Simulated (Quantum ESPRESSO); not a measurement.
# Magnetic state of NiS from several starts

A self-consistent run ends on one state, which hangs on the start. Several orders of NiS are started in Quantum ESPRESSO and their energies compared.

Main program and level: Quantum ESPRESSO 7.5; PBE with U = 6 eV on Ni d (ortho-atomic projectors); plane waves with GBRV 1.5 PBE potentials, no spin-orbit coupling.

The database entry behind the starting cell differs from later determinations by our own check (about 0.4 % short), so it need not match the best structure at ambient conditions.

### Step 1. Set-up

Symmetry: P6_3/mmc, No. 194, hexagonal system. Conventional cell: a = 3.425 Å, b = 3.425 Å, c = 5.340 Å, α = 90.00°, β = 90.00°, γ = 120.00°. Nearest to Ni lie 6 S at 2.39 Å and 2 Ni at 2.67 Å. S has 6 Ni at 2.39 Å nearest. Farther neighbours and most contacts between anions are not listed.

As a file:

```cif
data_structure
_symmetry_space_group_name_H-M 'P 1'
_symmetry_Int_Tables_number 1
_cell_length_a 3.4250
_cell_length_b 3.4250
_cell_length_c 5.3400
_cell_angle_alpha 90.000
_cell_angle_beta 90.000
_cell_angle_gamma 120.000
_cell_volume 54.25
loop_
_atom_site_label
_atom_site_type_symbol
_atom_site_fract_x
_atom_site_fract_y
_atom_site_fract_z
_atom_site_occupancy
Ni1 Ni 0.00000 0.00000 0.00000 1
Ni2 Ni 0.00000 0.00000 0.50000 1
S3 S 0.33333 0.66667 0.25000 1
S4 S 0.66667 0.33333 0.75000 1
```

The cell comes from the Crystallography Open Database.

### Step 2. Run 1, typed as ferro ++

The signs are those of the starting moments on the seeded atoms, the atoms that are given a moment.

File pw.in:

```
&CONTROL
  calculation = 'scf'
  prefix = 'pwscf'
  outdir = './tmp'
  pseudo_dir = './pseudo'
  disk_io = 'nowf'
/
&SYSTEM
  ibrav = 0
  celldm(1) = 8
  nat = 4
  ntyp = 2
  ecutwfc = 40
  ecutrho = 280
  nbnd = 35
  occupations = 'smearing'
  smearing = 'fd'
  degauss = 0.00367493
  nspin = 2
  starting_magnetization(1) = 0.1111
  starting_magnetization(2) = 0
/
&ELECTRONS
  conv_thr = 8d-09
  electron_maxstep = 150
  mixing_beta = 0.3
/
ATOMIC_SPECIES
Ni     58.6934 ni_pbe_v1.4.uspp.F.UPF
S      32.0600 s_pbe_v1.4.uspp.F.UPF
CELL_PARAMETERS alat
   0.8090389971054    0.0000000000000    0.0000000000000
  -0.4045194985527    0.7006483241546    0.0000000000000
   0.0000000000000    0.0000000000000    1.2613921881877
ATOMIC_POSITIONS crystal
Ni      0.0000000000    0.0000000000    0.0000000000
Ni      0.0000000000    0.0000000000    0.5000000000
S       0.3333333333    0.6666666667    0.2500000000
S       0.6666666667    0.3333333333    0.7500000000
K_POINTS automatic
8 8 4 0 0 0
HUBBARD {ortho-atomic}
U Ni-3d 6.0000
```

The run is started by

```bash
OMP_NUM_THREADS=1 mpirun -n 4 pw.x -nk 4 -in pw.in > pw.out
```

Log:

```text
Program PWSCF v.7.5 starts

     Message from routine setup:
     using ibrav=0 with symmetry is DISCOURAGED, use correct ibrav instead

     K-points division:     npool     =       4
     Subspace diagonalization in iterative solution of the eigenvalue problem:

     G-vector sticks info
     --------------------
     sticks:   dense  smooth     PW     G-vecs:    dense   smooth      PW
     Sum         805     463    151                28913    12431    2165

     Using Slab Decomposition

     bravais-lattice index     =            0
     lattice parameter (alat)  =       8.0000  a.u.
     unit-cell volume          =     366.0915 (a.u.)^3
     number of atoms/cell      =            4
     number of atomic types    =            2
     number of electrons       =        48.00
     number of Kohn-Sham states=           35
     kinetic-energy cutoff     =      40.0000  Ry
     charge density cutoff     =     280.0000  Ry
     scf convergence threshold =      8.0E-09
     mixing beta               =       0.3000
     number of iterations used =            8  plain     mixing
     Exchange-correlation=  SLA  PW   PBX  PBC
                           (   1   4   3   4   0   0   0)
     Hubbard projectors: ortho-atomic
     Hubbard parameters of DFT+U (Dudarev formulation) in eV:
     U(Ni-3d) =  6.0000

     Internal variables: lda_plus_u =T, lda_plus_u_kind = 0

     Internal variables: orbital_resolved =F, hub_pot_fix =F, apply_U = F

     celldm(1)=   8.000000  celldm(2)=   0.000000  celldm(3)=   0.000000
     celldm(4)=   0.000000  celldm(5)=   0.000000  celldm(6)=   0.000000

     crystal axes: (cart. coord. in units of alat)
               a(1) = (   0.809039   0.000000   0.000000 )
               a(2) = (  -0.404519   0.700648   0.000000 )
               a(3) = (   0.000000   0.000000   1.261392 )

     reciprocal axes: (cart. coord. in units 2 pi/alat)
               b(1) = (  1.236034  0.713625 -0.000000 )
               b(2) = (  0.000000  1.427250  0.000000 )
               b(3) = (  0.000000 -0.000000  0.792775 )

     PseudoPot. # 1 for Ni read from file:
     ni_pbe_v1.4.uspp.F.UPF
     Pseudo is Ultrasoft + core correction, Zval = 18.0
     Generated by new atomic code, or converted to UPF format
     Using radial grid of  865 points,  6 beta functions with:
                l(1) =   0
                l(2) =   0
                l(3) =   1
                l(4) =   1
                l(5) =   2
                l(6) =   2
     Q(r) pseudized with 10 coefficients,  rinner =    0.980   0.980   0.980
                                                       0.980   0.980

     PseudoPot. # 2 for S  read from file:
     s_pbe_v1.4.uspp.F.UPF
     Pseudo is Ultrasoft + core correction, Zval =  6.0
     Generated by new atomic code, or converted to UPF format
     Using radial grid of  907 points,  6 beta functions with:
                l(1) =   0
                l(2) =   0
                l(3) =   1
                l(4) =   1
                l(5) =   2
                l(6) =   2
     Q(r) pseudized with  8 coefficients,  rinner =    1.300   1.300   1.300
                                                       1.300   1.300

     atomic species   valence    mass     pseudopotential
     Ni               18.00    58.69340     Ni( 1.00)
     S                 6.00    32.06000     S ( 1.00)

     Starting magnetic structure
     atomic species   magnetization
     Ni              0.111
     S               0.000

     24 Sym. Ops., with inversion, found (12 have fractional translation)

   Cartesian axes

     site n.     atom                  positions (alat units)
         1        Ni     tau(   1) = (   0.0000000   0.0000000   0.0000000  )
         2        Ni     tau(   2) = (   0.0000000   0.0000000   0.6306961  )
         3        S      tau(   3) = (  -0.0000000   0.4670989   0.3153480  )
         4        S      tau(   4) = (   0.4045195   0.2335494   0.9460441  )

     number of k points=    30  Fermi-Dirac smearing, width (Ry)=  0.0037
                       cart. coord. in units 2pi/alat
        k(    1) = (   0.0000000   0.0000000   0.0000000), wk =   0.0039062
        k(    2) = (   0.0000000   0.0000000   0.1981937), wk =   0.0078125
        k(    3) = (   0.0000000   0.0000000  -0.3963874), wk =   0.0039062
        k(    4) = (   0.0000000   0.1784062   0.0000000), wk =   0.0234375
        k(    5) = (   0.0000000   0.1784062   0.1981937), wk =   0.0468750
        [... 25 further k-points ...]

     Dense  grid:    28913 G-vectors     FFT dimensions: (  36,  36,  54)

     Smooth grid:    12431 G-vectors     FFT dimensions: (  27,  27,  48)

     Check: negative core charge=   -0.000010
     Generating pointlists ...
     new r_m :   0.2325 (alat units)  1.8598 (a.u.) for type    1
     new r_m :   0.2325 (alat units)  1.8598 (a.u.) for type    2

     Initial potential from superposition of free atoms

     starting charge      43.9999, renormalised to      48.0000

     STARTING HUBBARD OCCUPATIONS:

     =================== HUBBARD OCCUPATIONS ===================
     ------------------------ ATOM    1 ------------------------
     Tr[ns(  1)] (up, down, total) =   5.00000  3.00000  8.00000
     Atomic magnetic moment for atom   1 =   2.00000
     [... lines left out ...]
     ------------------------ ATOM    2 ------------------------
     Tr[ns(  2)] (up, down, total) =   5.00000  3.00000  8.00000
     Atomic magnetic moment for atom   2 =   2.00000
     [... lines left out ...]
     Number of occupied Hubbard levels =   16.0000

     Atomic wfc used for Hubbard projectors are orthogonalized

     Starting wfcs are   34 randomized atomic wfcs +    1 random wfcs

     Self-consistent Calculation

     iteration #  1     ecut=    40.00 Ry     beta= 0.30
     Davidson diagonalization with overlap
     ethr =  1.00E-02,  avg # of iterations =  6.1

     =================== HUBBARD OCCUPATIONS ===================
     ------------------------ ATOM    1 ------------------------
     Tr[ns(  1)] (up, down, total) =   1.35239  0.59208  1.94446
     Atomic magnetic moment for atom   1 =   0.76031
     [... lines left out ...]
     ------------------------ ATOM    2 ------------------------
     Tr[ns(  2)] (up, down, total) =   1.35239  0.59208  1.94446
     Atomic magnetic moment for atom   2 =   0.76031
     [... lines left out ...]
     Number of occupied Hubbard levels =    3.8889

     total energy              =    -705.86110934 Ry
     estimated scf accuracy    <      90.71744359 Ry

     total magnetization       =     1.34 Bohr mag/cell
     absolute magnetization    =     1.80 Bohr mag/cell

     iteration #  2     ecut=    40.00 Ry     beta= 0.30
     Davidson diagonalization with overlap
     ethr =  1.00E-02,  avg # of iterations =  3.0

     total energy              =    -732.21155389 Ry
     estimated scf accuracy    <      33.38834738 Ry

     total magnetization       =     0.13 Bohr mag/cell
     absolute magnetization    =     0.17 Bohr mag/cell

     iteration #  3     ecut=    40.00 Ry     beta= 0.30
     Davidson diagonalization with overlap
     ethr =  1.00E-02,  avg # of iterations =  2.0

     total energy              =    -733.09016141 Ry
     estimated scf accuracy    <       7.49481933 Ry

     total magnetization       =     0.40 Bohr mag/cell
     absolute magnetization    =     0.43 Bohr mag/cell

     [... further iterations left out ...]

     iteration # 22     ecut=    40.00 Ry     beta= 0.30
     Davidson diagonalization with overlap
     ethr =  7.79E-10,  avg # of iterations =  1.8

     total energy              =    -734.45915313 Ry
     estimated scf accuracy    <       0.00000013 Ry

     total magnetization       =     3.89 Bohr mag/cell
     absolute magnetization    =     3.91 Bohr mag/cell

     iteration # 23     ecut=    40.00 Ry     beta= 0.30
     Davidson diagonalization with overlap
     ethr =  2.76E-10,  avg # of iterations =  1.3

     total energy              =    -734.45915323 Ry
     estimated scf accuracy    <       0.00000003 Ry

     total magnetization       =     3.89 Bohr mag/cell
     absolute magnetization    =     3.91 Bohr mag/cell

     iteration # 24     ecut=    40.00 Ry     beta= 0.30
     Davidson diagonalization with overlap
     ethr =  5.63E-11,  avg # of iterations =  2.1

     total energy              =    -734.45915327 Ry
     estimated scf accuracy    <       0.00000001 Ry

     total magnetization       =     3.89 Bohr mag/cell
     absolute magnetization    =     3.91 Bohr mag/cell

     iteration # 25     ecut=    40.00 Ry     beta= 0.30
     Davidson diagonalization with overlap
     ethr =  2.83E-11,  avg # of iterations =  1.0

     Magnetic moment per site  (integrated on atomic sphere of radius R)
     atom   1 (R=0.232)  charge= 16.3126  magn=  1.5552
     atom   2 (R=0.232)  charge= 16.3126  magn=  1.5552
     atom   3 (R=0.232)  charge=  4.1661  magn=  0.2715
     atom   4 (R=0.232)  charge=  4.1661  magn=  0.2715

     End of self-consistent calculation

     =================== HUBBARD OCCUPATIONS ===================
     ------------------------ ATOM    1 ------------------------
     Tr[ns(  1)] (up, down, total) =   4.94586  3.42735  8.37322
     Atomic magnetic moment for atom   1 =   1.51851
     [... lines left out ...]
     ------------------------ ATOM    2 ------------------------
     Tr[ns(  2)] (up, down, total) =   4.94586  3.42735  8.37322
     Atomic magnetic moment for atom   2 =   1.51851
     [... lines left out ...]
     Number of occupied Hubbard levels =   16.7464

     [... lines left out ...]
     the Fermi energy is    12.9726 ev

!    total energy              =    -734.45915329 Ry
     estimated scf accuracy    <          2.3E-09 Ry
     smearing contrib. (-TS)   =      -0.00052373 Ry
     internal energy E=F+TS    =    -734.45862956 Ry

     The total energy is F=E-TS. E is the sum of the following terms:
     one-electron contribution =    -516.40440575 Ry
     hartree contribution      =     282.50414285 Ry
     xc contribution           =     -88.36968181 Ry
     ewald contribution        =    -412.40287979 Ry
     Hubbard energy            =       0.21419494 Ry

     total magnetization       =     3.89 Bohr mag/cell
     absolute magnetization    =     3.91 Bohr mag/cell

     convergence has been achieved in  25 iterations

=------------------------------------------------------------------------------=
   JOB DONE.
=------------------------------------------------------------------------------=
```

It took 39 s on 4 MPI ranks of Arm Neoverse V2, shared host; peak memory 0.41 GiB.

Spin moment in the atom's sphere by atom:

| atom | spin moment in the atom's sphere (μB) |
| --- | --- |
| Ni1 | 1.56 |
| Ni2 | 1.56 |
| S3 | 0.27 |
| S4 | 0.27 |

Numbers from this step:

```yaml
smearing_term_ts: 0.007126 eV
magnetization: 3.891 μB
absolute_magnetization: 3.909 μB
final_state: ferromagnetic
```

[end of part 1 of 3]

[Logs and program files are shortened in this print: banners, set-up blocks, solver, clock and traceback lines can be left out without a mark of their own.]

[Logs are printed without paths, hosts, clocks, repeated set-up lines and the standing remarks that a program may print on its own settings, such as how far it seeks lower states.]

[Hosts, paths, dates, database ids (printed as entryN), source tags and the programs' standing remarks are cut or masked in the printed files.]

[Where a cell is said to come from a database of computed structures, the database is the Materials Project.]
